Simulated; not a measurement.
# H_O (−1) in a 54-atom cell of SrO (Fm-3m), part 2 of 2

Wanted: the geometry of H_O at charge −1 in SrO (Fm-3m), and the states that it brings. We take a cell of 54 host atoms with 1 O taken out and 1 H put in.

Plane-wave PAW DFT, r2SCAN; relaxation and single points of a defect supercell at fixed charge in a uniform background.

So far: The starting structure; Relaxation, r2SCAN.

## (3) Levels and charges at this geometry

Level of this step: plane-wave PAW DFT, r2SCAN; single point of a charged defect supercell on the structure relaxed with r2SCAN; PAW set soft_1.

The relaxed structure is kept and the sampling changed to a 2×2×2 shifted mesh. This run also reports how far each state near the gap is spread, and the spin density at the nuclei.

The sampling is now a 2×2×2 shifted mesh.

The input, qm1_M2.point/input.yaml:

```yaml
crystal:
  checkpoint: "../qm1_M2.relax.run"
  host: checkpoint
total_charge: -1
basis:
  ecutwfc: 500
  xc_grid: 2
hamiltonian:
  xc: r2scan
  pseudopotentials: { kind: paw, paw: { folder: soft_1 } }
kpoints:
  mp_grid: { grid: [2, 2, 2], shift: [0.5, 0.5, 0.5] }
magnetization:
  spin_polarized: true
  initial_magnetization: 2
  spin_locking: { lock_magnetization: hard }
scf:
  occupations: { method: fermi_dirac, width: 0.01 }
  max_iter: 60
output:
  forces: true
  eigenvalues: true
  charged_corrections:
    epsilon: 3.86
    static_epsilon: 21.43
    defect_position: [0.666667, 0.666667, 0.333333]
  eigenstates: { localisation: true }
  populations: true
  efg: {}
checkpoint:
  read: "../qm1_M2.relax.run"
  write: "../qm1_M2.point.run"
  compress: false
  write_wavefunctions: false
  write_every: 100000
```

The run is started by

```
> dft run input.yaml --threads 4 --pin off --max-ram 15073MiB --backend cpu --events-out ev --progress --plain --runs-dir out
```

Numbers of over 12 decimals in the logs are rounded to 6 here.

The program printed:

```text
[...]
crystal.checkpoint: the structure is that of <dir>, a `relax` run, at its step 9: its result, under r2scan at a charge of -1 e; 54 atoms read, 0 with a starting moment; crystal.structure_sha256 for this input is
Sr: output.efg is read without spin–orbit coupling, which moves field gradients at and beside such atoms by some per cent and up to a factor of two; PAW files take it under magnetization.noncollinear and magnetization.spin_orbit
[...]
Crystal: 54 atoms, lattice volume = 927.516 Å³
Basis set: ecut = 500 eV, 23505 PW (Γ), exchange–correlation on 160×160×160 points (8 copies of the dense FFT grid, shifted against one another)
Bands: 269, of which v1, the nominal top of the filled ones, is band 214 counted from 1 (213 counted from 0)
Symmetry: 1 space group operations
[...]
k-points: 4 of 8 (time reversal used)
[...]
Stability of the state it starts from, as read at its close in the collinear treatment: not read, because the mixer in use, unlike msr1, does not test its closes by its own steps (another_mixer); its run was given moments
Starting moments: Σ|m| = 2 μB on 54 of 54 sites; this step starts from the density that it was given
[...]
SCF iter   1: F=—  HF=-110862.991243 eV  |F-HF|=—  |Δ(HF+E_count)|=         —  Δρ=9.24e-4 (↑9.24e-4 ↓2.36e-4)  dr2=2.30e-2  dr2_τ=9.13e-5  dr2_m=1.81e-3  M=2.000 μB ∫|m|=2.274 μB  β_m=1.20  ethr=5.26e-6  ⟨swp⟩=12.0  Hψ=22014  notcnv=0  defer=27
[...]
spin=Collinear: Kerker preconditioning applied to the charge; magnetization (m = ρ↑ − ρ↓) channel mixes plain (no charge-response kernel on spin).
SCF iter   2: F=—  HF=-110863.001481 eV  |F-HF|=—  |Δ(HF+E_count)|=   1.02e-2  Δρ=4.25e-4 (↑4.25e-4 ↓4.25e-4)  dr2=2.08e-2  dr2_τ=2.16e-5  dr2_m=3.56e-5  M=2.000 μB ∫|m|=2.261 μB  β_m=1.20  ethr=5.26e-6  ⟨swp⟩=4.2  Hψ=4076  notcnv=0  defer=251  κ⁻¹=1.0e0(r=1)
[...]
SCF iter  16: F=-110862.999653 eV  HF=-110862.999653 eV  |F-HF|=1.85e-8  |Δ(HF+E_count)|=   3.57e-9  Δρ=5.64e-7 (↑5.62e-7 ↓5.64e-7)  dr2=1.75e-8  dr2_τ=1.22e-10  dr2_m=1.57e-10  M=2.000 μB ∫|m|=2.255 μB  ethr=7.78e-12  ⟨swp⟩=3.4  Hψ=4503  notcnv=0
SCF 1 converged in 16 iterations: F = -110862.999653 eV  dr2 = 1.75e-8
[...]
this state was not tested for a lower state beside it, because the mixer in use, unlike msr1, does not test its closes by its own steps (another_mixer; see scf.mixing.algorithm and scf.lower_state_search)
SCF converged after 16 iterations
Magnetization: 2.0000 μB (215.0000 up, 213.0000 down)
Absolute magnetization: 2.2454 μB (∫|ρ↑−ρ↓|, with the PAW one-centre terms)
[...]
Per-site moments (μB) at R_I (Å): [(0.019881, 1.062637), (-0.00324661, 1.020822), (0.019944, 1.063225), [... 51 left out ...]
Free energy (F): -110862.999653 eV
[...]
Internal energy: -110862.995417 eV  (E = F + TS)
E sigma→0 (E₀):  -110862.997535 eV
Entropy (-TS):   -0.004236 eV (-0.078 meV/atom)
Fermi energy:    11.693764 (↑ 11.904677, ↓ 9.416665) eV
[...]
--- Forces (eV/Å), atoms counted from 1 ---
  atom   1  Sr    -0.04114924     0.07237375     0.02537221
  atom   2  O      0.06057235     0.00320847    -0.00858795
  [... 7 atoms left out ...]
  atom  10  O     -0.07182464     0.03995893     0.03174493
  [... 16 atoms left out ...]
  atom  27  Sr    -0.03874164     0.03911822     0.08141751
  [... 3 atoms left out ...]
  atom  31  Sr     0.07233777     0.00033445     0.05577764
  [... 1 atom left out ...]
  atom  33  Sr    -0.07080838    -0.02648534     0.01952300
  [... 9 atoms left out ...]
  atom  43  Sr     0.08035279     0.00916024    -0.01432118
  [... 1 atom left out ...]
  atom  45  Sr    -0.01715349    -0.04573337    -0.06076813
  [... 2 atoms left out ...]
  atom  48  O      0.02474884     0.05858642    -0.08694446
  atom  49  Sr    -0.01453500    -0.02786270    -0.04475518
  [... 2 atoms left out ...]
  atom  52  H     -0.00034498     0.00119413     0.00000625
  [... 1 atom left out ...]
  atom  54  O      0.08273929     0.00048433     0.00550829
  max |Σ_I F_I| component: 1.45e-3 eV/Å
--- PAW observables at the nuclei: V_zz in 10²¹ V/m², potentials from the cell's mean, atoms counted from 1 ---
  [... 18 lines on atoms farther from the defect left out ...]
  atom  10  O  V_zz =    +0.346420   η = 0.2533   by run symmetry: allowed
            electrostatic potential = -625.844840 V   contact ρ = 2155.808849 e/Å³   contact ρ_s (e/Å³): all electrons -0.008407, valence -0.018664
  [... 32 lines on atoms farther from the defect left out ...]
  atom  27  Sr V_zz =    +5.084384   η = 0.0233   by run symmetry: allowed
[...]
atom  31  Sr V_zz =    +5.235016   η = 0.0152   by run symmetry: allowed
[...]
atom  33  Sr V_zz =    +4.967537   η = 0.0369   by run symmetry: allowed
[...]
atom  43  Sr V_zz =    +4.985770   η = 0.0347   by run symmetry: allowed
[...]
atom  45  Sr V_zz =    +5.443544   η = 0.0071   by run symmetry: allowed
[...]
atom  48  O  V_zz =    +0.360984   η = 0.1979   by run symmetry: allowed
[...]
atom  49  Sr V_zz =    +4.992972   η = 0.0243   by run symmetry: allowed
[...]
atom  52  H  V_zz =    +0.018041   η = 0.9725   by run symmetry: allowed
[...]
atom  54  O  V_zz =    +0.344140   η = 0.0629   by run symmetry: allowed
[...]
--- Charged-cell corrections in eV (Makov–Payne, q = -1.000 e, ε = 3.860 of the electrons, 21.430 with the ions) ---
[...]
E_corr1          = +0.552417  (monopole, q²α_M/2εL)
  F Makov-Payne    = n/a  (the rows are of the electrons' constant alone; dft place-levels tells what screens the charge)
[...]
--- Band table (eV; the first three rows and the last of 8) ---
[...]
[... further k-points left out ...]
--- Löwdin populations: 54 sites ---
  site symbol       q [e]    m [muB]
     0     Sr      8.3315     0.0022
     1      O      7.3735    -0.0050
  [... 7 atoms left out ...]
     9      O      7.3744    -0.0038
  [... 16 atoms left out ...]
    26     Sr      8.3464     0.0093
  [... 3 atoms left out ...]
    30     Sr      8.3450     0.0072
  [... 1 atom left out ...]
    32     Sr      8.3475     0.0099
  [... 9 atoms left out ...]
    42     Sr      8.3472     0.0098
  [... 1 atom left out ...]
    44     Sr      8.3437     0.0069
  [... 2 atoms left out ...]
    47      O      7.3738    -0.0038
    48     Sr      8.3473     0.0096
  [... 2 atoms left out ...]
    51      H      1.6561    -0.0041
  [... 1 atom left out ...]
    53      O      7.3749    -0.0030
  spilling = 0.022333 (of n_electrons = 428.000000)
```

Run time: 5.9 min. Hardware: 4 threads of Arm Neoverse V2, shared host; peak memory 6.4 GiB.

In the SCF lines HF is the Harris–Foulkes energy and dr2 the Hartree energy of the density residual, in eV; the loop may stop once dr2 is under the threshold and the program's other checks hold. Hψ counts applications of the Hamiltonian.

Under r2SCAN at a 2×2×2 shifted mesh the largest force component on this structure is 0.09 eV/Å.

States next to the filling edge at the first k-point, on the run's own zero (eigenstates.tsv). The participation number counts the atoms that a state is spread over, of 54; bands count from 0.

```
spin  band  energy (eV)  occupation  participation  largest share on  share
down   207        7.262        1.00           20.8               O18   0.10
down   208        7.266        1.00           20.1               O26   0.08
down   209        7.279        1.00           18.1               O18   0.10
down   210        7.284        1.00           18.1               O32   0.10
down   211        7.353        1.00           20.7               O18   0.09
down   212        7.354        1.00           20.4               O18   0.08
down   213       11.722        0.00           49.2              Sr35   0.03
down   214       11.727        0.00           48.5               Sr5   0.03
down   215       11.745        0.00           49.2              Sr45   0.03
down   216       12.198        0.00           48.4              Sr13   0.03
down   217       12.201        0.00           45.1               H52   0.04
  up   210        7.284        1.00           18.2               O32   0.10
  up   211        7.354        1.00           20.8               O18   0.08
  up   212        7.356        1.00           20.5               O18   0.08
  up   213       11.629        1.00           48.1               Sr5   0.03
  up   214       11.634        1.00           49.1               Sr9   0.03
  up   215       11.659        1.00           49.3              Sr45   0.03
  up   216       12.110        0.00           48.6              Sr13   0.03
  up   217       12.117        0.00           46.1               H52   0.04
  up   218       12.130        0.00           48.0              Sr37   0.03
  up   219       12.324        0.00           47.9               H52   0.06
  up   220       12.499        0.00           18.6               H52   0.16
```

Löwdin populations of the atoms near the centre, and their excess over far atoms of the same element, which can also hold differences between inequivalent host sites (the log counts sites from 0):

```
atom  distance from the centre (Å)  electrons  excess
 H52                          0.01      1.656       -
Sr31                          2.67      8.345   0.014
Sr45                          2.68      8.344   0.012
Sr27                          2.68      8.346   0.015
Sr33                          2.68      8.347   0.016
Sr49                          2.68      8.347   0.016
Sr43                          2.69      8.347   0.016
 O48                          3.61      7.374  -0.001
```

The atoms' spheres hold 0.48 of the 2 μB, none over 0.03 μB.

Contact couplings A = (2/3) μ0 ge μB gN μN ρs / (2S h), for each element's most abundant magnetic isotope:

```
atom  isotope  distance from the centre (Å)  contact spin density (e/Å³)  A (MHz)
 H52       1H                          0.01                      -0.0226     -7.5
Sr37     87Sr                          5.77                       -0.122      1.8
Sr35     87Sr                          5.76                       -0.121      1.7
Sr13     87Sr                          5.77                       -0.119      1.7
Sr21     87Sr                          5.77                       -0.119      1.7
Sr23     87Sr                          5.76                       -0.118      1.7
Sr41     87Sr                          5.77                       -0.117      1.7
 Sr1     87Sr                          5.77                       -0.117      1.7
 Sr3     87Sr                          5.77                       -0.117      1.7
 Sr9     87Sr                          5.76                       -0.116      1.7
```

From the caveats of place-levels on the r2SCAN run of this state at a 2×2×2 shifted mesh, each cut to its opening words:

- charge −1 (2 μB): it parts from the run at its places by a charge that spreads by about 3.8 Å along one vector (1.5 Å or more is wide), by its potential at epsilon 3.86, taken [...]
- charge −1 (2 μB): its alignment with the host at atomic sites is doubtful: the cell is too small to show whether the defect's potential has decayed: take a larger one
- charge −1 (2 μB): the host's ions (past the first shell or, of a walk that freed a part, those that it held) aren't shown at rest: they stand up to 0.038 Å off their sites, 0.49 [...]
- charge −1 (2 μB): its moments are held at its close (magnetization.spin_locking), by a field of 0.211 eV a Bohr magneton, and its energy and levels are of the state that this [...]
- charge −1 (2 μB): flagged: stability check not made

## (4) Outcome

| Property | Result |
| --- | --- |
| charge | −1 |
| total moment | 2.00 μB, locked in the input |
| energy over the lowest state of this charge, uncorrected | 0.25 eV |
| energy gained in the first finished relaxation of this state as set up | 0.79 eV, from the randomly displaced start |
| largest displacement from the ideal sites | 0.11 Å |
| neighbours of H52 | Sr 2.67, Sr 2.68, Sr 2.68, Sr 2.68, Sr 2.69, Sr 2.69 Å |
| move of H52 off its site | 0.00 Å |
| states at the filling edge | filled in part |

At charge −1 the cell relaxes by 0.79 eV from its start (a figure that depends in part on that start) in its first finished relaxation; after the last one (r2SCAN) atoms stand up to 0.11 Å from the ideal sites. place-levels (r2SCAN) holds charge −1 at 0 μB (lowest) and 2 μB (0.27 eV over the lowest), and puts (0/−1) at 3.86 eV (with band filling) above the valence top, with a gap of 3.80 eV. Another run of this charge, with another spin or start, lies 0.25 eV lower under r2SCAN at a 2×2×2 shifted mesh, so this is not the ground state. The energy fell by 0.794 eV from the randomly displaced start; against the sites as typed, Sr43 ends farthest off, by 0.11 Å, once the mean shift is taken out. Under r2SCAN at a 2×2×2 shifted mesh, some levels at the filling edge are filled in part, under a smearing of 0.01 eV. Under r2SCAN the spin or a carrier reads as spread out; as far as it is, those hyperfine couplings shrink as the cell grows and aren't those of a centre alone. What this leaves open: r2SCAN makes the gap too small and tends to spread out bound carriers.

[Logs are printed without paths, hosts, clocks, repeated set-up lines and the standing remarks that a program may print on its own settings, such as how far it seeks lower states.]

[Hosts, paths, dates, database ids (printed as entryN), source tags and the programs' standing remarks are cut or masked in the printed files.]

[A defect's name tells the site on which it was built; relaxed atoms can leave that site.]

[For some hosts the program warned that the k-mesh of the response run may be too coarse for force constants and the static dielectric constant; such warnings are not shown here.]
